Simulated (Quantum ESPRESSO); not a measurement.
## GdSe: parallel and opposed starts

Does GdSe prefer parallel or opposed moments, or none?

Main program and level: Quantum ESPRESSO 7.5; PBE with U = 6 eV on Gd f (atomic projectors); plane waves with SSSP 1.3 efficiency PBE potentials, no spin-orbit coupling.

## 1. Starting point

It takes space group Fm-3m (No. 225, cubic). The conventional cell has a = 5.771 Å, b = 5.771 Å, c = 5.771 Å, α = 90.00°, β = 90.00°, γ = 90.00°. Nearest to Gd lie 6 Se at 2.89 Å. Nearest to Se lie 6 Gd at 2.89 Å. Farther neighbours and most contacts between anions are not listed.

As a file:

```cif
data_structure
_symmetry_space_group_name_H-M 'Fm-3m'
_symmetry_Int_Tables_number 225
_cell_length_a 5.7710
_cell_length_b 5.7710
_cell_length_c 5.7710
_cell_angle_alpha 90.000
_cell_angle_beta 90.000
_cell_angle_gamma 90.000
_cell_volume 192.20
loop_
_atom_site_label
_atom_site_type_symbol
_atom_site_symmetry_multiplicity
_atom_site_Wyckoff_symbol
_atom_site_fract_x
_atom_site_fract_y
_atom_site_fract_z
_atom_site_occupancy
Gd1 Gd 4 a 0.00000 0.00000 0.00000 1
Se1 Se 4 b 0.50000 0.00000 0.00000 1
```

The cell comes from the Crystallography Open Database.

## 2. Run 1, typed as ferro +

The signs are those of the starting moments on the seeded atoms, the atoms that are given a moment.

Input file pw.in:

```
&CONTROL
  calculation = 'scf'
  prefix = 'pwscf'
  outdir = './tmp'
  pseudo_dir = './pseudo'
  disk_io = 'nowf'
/
&SYSTEM
  ibrav = 0
  celldm(1) = 8
  nat = 2
  ntyp = 2
  ecutwfc = 50
  ecutrho = 400
  nbnd = 22
  occupations = 'smearing'
  smearing = 'fd'
  degauss = 0.00367493
  nspin = 2
  starting_magnetization(1) = 0.3889
  starting_magnetization(2) = 0
/
&ELECTRONS
  conv_thr = 4d-09
  electron_maxstep = 150
  mixing_beta = 0.3
/
ATOMIC_SPECIES
Gd    157.2500 Gd.paw.z_18.atompaw.wentzcovitch.v1.2.upf
Se     78.9710 Se_pbe_v1.uspp.F.UPF
CELL_PARAMETERS alat
   0.0000000000000    0.6816005915760    0.6816005915760
   0.6816005915760    0.0000000000000    0.6816005915760
   0.6816005915760    0.6816005915760    0.0000000000000
ATOMIC_POSITIONS crystal
Gd      0.0000000000    0.0000000000    0.0000000000
Se      0.5000000000    0.5000000000    0.5000000000
K_POINTS automatic
8 8 8 0 0 0
HUBBARD {atomic}
U Gd-4f 6.0000
```

Launch:

```sh
$ OMP_NUM_THREADS=1 mpirun -n 4 pw.x -nk 4 -in pw.in > pw.out
```

The program printed:

```text
Program PWSCF v.7.5 starts

     file Gd.paw.z_18.atompaw.wentzcovitch.v1.2.upf: wavefunction(s)  6S 0P 5D 0D 4F 0F renormalized
     Message from routine setup:
     using ibrav=0 with symmetry is DISCOURAGED, use correct ibrav instead

     K-points division:     npool     =       4
     Subspace diagonalization in iterative solution of the eigenvalue problem:

     G-vector sticks info
     --------------------
     sticks:   dense  smooth     PW     G-vecs:    dense   smooth      PW
     Sum        1639     823    253                43895    15473    2637

     Using Slab Decomposition

     bravais-lattice index     =            0
     lattice parameter (alat)  =       8.0000  a.u.
     unit-cell volume          =     324.2574 (a.u.)^3
     number of atoms/cell      =            2
     number of atomic types    =            2
     number of electrons       =        24.00
     number of Kohn-Sham states=           22
     kinetic-energy cutoff     =      50.0000  Ry
     charge density cutoff     =     400.0000  Ry
     scf convergence threshold =      4.0E-09
     mixing beta               =       0.3000
     number of iterations used =            8  plain     mixing
     Exchange-correlation= SLA  PW   PBE  PBE
                           (   1   4   3   4   0   0   0)
     Hubbard projectors: atomic
     Hubbard parameters of DFT+U (Dudarev formulation) in eV:
     U(Gd-4f) =  6.0000

     Internal variables: lda_plus_u =T, lda_plus_u_kind = 0

     Internal variables: orbital_resolved =F, hub_pot_fix =F, apply_U = F

     celldm(1)=   8.000000  celldm(2)=   0.000000  celldm(3)=   0.000000
     celldm(4)=   0.000000  celldm(5)=   0.000000  celldm(6)=   0.000000

     crystal axes: (cart. coord. in units of alat)
               a(1) = (   0.000000   0.681601   0.681601 )
               a(2) = (   0.681601   0.000000   0.681601 )
               a(3) = (   0.681601   0.681601   0.000000 )

     reciprocal axes: (cart. coord. in units 2 pi/alat)
               b(1) = ( -0.733567  0.733567  0.733567 )
               b(2) = (  0.733567 -0.733567  0.733567 )
               b(3) = (  0.733567  0.733567 -0.733567 )

     PseudoPot. # 1 for Gd read from file:
     Gd.paw.z_18.atompaw.wentzcovitch.v1.2.upf
     Pseudo is Projector augmented-wave + core cor, Zval = 18.0
     Generated using ATOMPAW code
     Shape of augmentation charge: BESSEL
     Using radial grid of 1110 points,  8 beta functions with:
                l(1) =   0
                l(2) =   0
                l(3) =   1
                l(4) =   1
                l(5) =   2
                l(6) =   2
                l(7) =   3
                l(8) =   3
     Q(r) pseudized with 0 coefficients

     PseudoPot. # 2 for Se read from file:
     Se_pbe_v1.uspp.F.UPF
     Pseudo is Ultrasoft + core correction, Zval =  6.0
     Generated by new atomic code, or converted to UPF format
     Using radial grid of  877 points,  6 beta functions with:
                l(1) =   0
                l(2) =   0
                l(3) =   1
                l(4) =   1
                l(5) =   2
                l(6) =   2
     Q(r) pseudized with  8 coefficients,  rinner =    1.300   1.300   1.300
                                                       1.300   1.300

     atomic species   valence    mass     pseudopotential
     Gd               18.00   157.25000     Gd( 1.00)
     Se                6.00    78.97100     Se( 1.00)

     Starting magnetic structure
     atomic species   magnetization
     Gd              0.389
     Se              0.000

     48 Sym. Ops., with inversion, found

   Cartesian axes

     site n.     atom                  positions (alat units)
         1        Gd     tau(   1) = (   0.0000000   0.0000000   0.0000000  )
         2        Se     tau(   2) = (   0.6816006   0.6816006   0.6816006  )

     number of k points=    29  Fermi-Dirac smearing, width (Ry)=  0.0037
                       cart. coord. in units 2pi/alat
        k(    1) = (   0.0000000   0.0000000   0.0000000), wk =   0.0019531
        k(    2) = (   0.0916959   0.0916959  -0.0916959), wk =   0.0156250
        k(    3) = (   0.1833919   0.1833919  -0.1833919), wk =   0.0156250
        k(    4) = (   0.2750878   0.2750878  -0.2750878), wk =   0.0156250
        k(    5) = (  -0.3667837  -0.3667837   0.3667837), wk =   0.0078125
        [... 24 further k-points ...]

     Dense  grid:    43895 G-vectors     FFT dimensions: (  50,  50,  50)

     Smooth grid:    15473 G-vectors     FFT dimensions: (  36,  36,  36)

     Generating pointlists ...
     new r_m :   0.2812 (alat units)  2.2493 (a.u.) for type    1
     new r_m :   0.2812 (alat units)  2.2493 (a.u.) for type    2

     Initial potential from superposition of free atoms

     starting charge      23.9948, renormalised to      24.0000

     STARTING HUBBARD OCCUPATIONS:

     =================== HUBBARD OCCUPATIONS ===================
     ------------------------ ATOM    1 ------------------------
     Tr[ns(  1)] (up, down, total) =   7.00000  0.00000  7.00000
     Atomic magnetic moment for atom   1 =   7.00000
     [... lines left out ...]
     Number of occupied Hubbard levels =    7.0000

     Atomic wfc used for Hubbard projectors are NOT orthogonalized

     Starting wfcs are   36 randomized atomic wfcs
     Checking if some PAW data can be deallocated...

     Self-consistent Calculation

     iteration #  1     ecut=    50.00 Ry     beta= 0.30
     Davidson diagonalization with overlap
     ethr =  1.00E-02,  avg # of iterations =  6.3

     =================== HUBBARD OCCUPATIONS ===================
     ------------------------ ATOM    1 ------------------------
     Tr[ns(  1)] (up, down, total) =   7.00904  0.04170  7.05074
     Atomic magnetic moment for atom   1 =   6.96735
     [... lines left out ...]
     Number of occupied Hubbard levels =    7.0507

     total energy              =    -727.71495642 Ry
     estimated scf accuracy    <       0.26188784 Ry

     total magnetization       =     7.58 Bohr mag/cell
     absolute magnetization    =     7.72 Bohr mag/cell

     iteration #  2     ecut=    50.00 Ry     beta= 0.30
     Davidson diagonalization with overlap
     ethr =  1.09E-03,  avg # of iterations =  1.7

     total energy              =    -727.83651062 Ry
     estimated scf accuracy    <       0.12548041 Ry

     total magnetization       =     7.53 Bohr mag/cell
     absolute magnetization    =     7.67 Bohr mag/cell

     iteration #  3     ecut=    50.00 Ry     beta= 0.30
     Davidson diagonalization with overlap
     ethr =  5.23E-04,  avg # of iterations =  1.8

     total energy              =    -727.84775823 Ry
     estimated scf accuracy    <       0.00700938 Ry

     total magnetization       =     7.40 Bohr mag/cell
     absolute magnetization    =     7.51 Bohr mag/cell

     [... further iterations left out ...]

     iteration #  8     ecut=    50.00 Ry     beta= 0.30
     Davidson diagonalization with overlap
     ethr =  7.14E-09,  avg # of iterations =  3.8

     total energy              =    -727.84925538 Ry
     estimated scf accuracy    <       0.00000014 Ry

     total magnetization       =     7.27 Bohr mag/cell
     absolute magnetization    =     7.35 Bohr mag/cell

     iteration #  9     ecut=    50.00 Ry     beta= 0.30
     Davidson diagonalization with overlap
     ethr =  5.66E-10,  avg # of iterations =  4.8

     total energy              =    -727.84925581 Ry
     estimated scf accuracy    <       0.00000004 Ry

     total magnetization       =     7.27 Bohr mag/cell
     absolute magnetization    =     7.35 Bohr mag/cell

     iteration # 10     ecut=    50.00 Ry     beta= 0.30
     Davidson diagonalization with overlap
     ethr =  1.54E-10,  avg # of iterations =  3.6

     total energy              =    -727.84925597 Ry
     estimated scf accuracy    <       0.00000009 Ry

     total magnetization       =     7.27 Bohr mag/cell
     absolute magnetization    =     7.34 Bohr mag/cell

     iteration # 11     ecut=    50.00 Ry     beta= 0.30
     Davidson diagonalization with overlap
     ethr =  1.54E-10,  avg # of iterations =  2.5

     Magnetic moment per site  (integrated on atomic sphere of radius R)
     atom   1 (R=0.281)  charge= 15.3734  magn=  7.0928
     atom   2 (R=0.281)  charge=  4.8871  magn= -0.0365

     End of self-consistent calculation

     =================== HUBBARD OCCUPATIONS ===================
     ------------------------ ATOM    1 ------------------------
     Tr[ns(  1)] (up, down, total) =   7.01038  0.03760  7.04798
     Atomic magnetic moment for atom   1 =   6.97278
     [... lines left out ...]
     Number of occupied Hubbard levels =    7.0480

     [... lines left out ...]
     the Fermi energy is    13.3465 ev

!    total energy              =    -727.84925601 Ry
     estimated scf accuracy    <          7.7E-10 Ry
     smearing contrib. (-TS)   =      -0.00052605 Ry
     internal energy E=F+TS    =    -727.84872996 Ry

     The total energy is F=E-TS. E is the sum of the following terms:
     one-electron contribution =    -103.59141789 Ry
     hartree contribution      =      67.74433565 Ry
     xc contribution           =     -53.51592271 Ry
     ewald contribution        =    -172.93234787 Ry
     Hubbard energy            =       0.00594460 Ry
     one-center paw contrib.   =    -465.55932174 Ry

     total magnetization       =     7.27 Bohr mag/cell
     absolute magnetization    =     7.34 Bohr mag/cell

     convergence has been achieved in  11 iterations

=------------------------------------------------------------------------------=
   JOB DONE.
=------------------------------------------------------------------------------=
```

Run time: 19 s. Hardware: 4 MPI ranks of Intel Xeon 6975P-C (Granite Rapids), shared host; peak memory 0.6 GiB; 76 s of CPU time.

Spin moment in the atom's sphere by atom:

```csv
atom,spin moment in the atom's sphere (μB)
Gd1,7.09
Se2,-0.04
```

This step gave:

* smearing term TS: 0.007157 eV
* magnetization: 7.266 μB
* absolute magnetization: 7.344 μB
* final state: ferromagnetic

Spin density in the ac plane of the conventional cell at fractional y = 0.000, with atoms of Gd and Se within 0.2 Å of it.

Ten even steps from '0' (-0.03 × 1e0 e/Å³) to '9' (9.59 × 1e0 e/Å³), each cell a mean:
```
8300000000000016
2100000000000001
0000000000000000
0000000000000000
0000000000000000
0000000000000000
0000001342000000
0000002894000000
0000001683000000
0000000121000000
0000000000000000
0000000000000000
0000000000000000
0000000000000000
4200000000000013
9400000000000028
```
Columns run along a (5.8 Å), rows up along c (5.8 Å), edges of the conventional cell, whose origin can differ from the input's. Atoms in or near the plane, at fractional coordinates: Gd at (0.00, 0.00), Gd at (0.50, 0.50), Se at (0.50, 0.00), Se at (0.00, 0.50).

Valence density in the ac plane of the conventional cell at fractional y = 0.000, with atoms of Gd and Se within 0.2 Å of it. It is the smooth field of the valence electrons, not physical close to the nuclei.

Ten steps, logarithmic in the rise over the least value, from '0' (0 e/Å³) to '9' (12 e/Å³), each cell a mean:
```
9852134343321479
7631123434311257
4310012333200024
1100001121000011
2210001222000012
4321013564200233
2332136887421343
6242147998622334
4332147998521343
3431125776311234
3320002443100123
2100001111000011
2200001222100012
6420023343210135
8742134323321368
9862233462421479
```
Columns run along a (5.8 Å), rows up along c (5.8 Å), edges of the conventional cell, whose origin can differ from the input's. Atoms in or near the plane, at fractional coordinates: Gd at (0.00, 0.00), Gd at (0.50, 0.50), Se at (0.50, 0.00), Se at (0.00, 0.50).

[end of part 1 of 3]

[Logs and program files are shortened in this print: banners, set-up blocks, solver, clock and traceback lines can be left out without a mark of their own.]

[Logs are printed without paths, hosts, clocks, repeated set-up lines and the standing remarks that a program may print on its own settings, such as how far it seeks lower states.]

[Hosts, paths, dates, database ids (printed as entryN), source tags and the programs' standing remarks are cut or masked in the printed files.]

[Where a cell is said to come from a database of computed structures, the database is the Materials Project.]
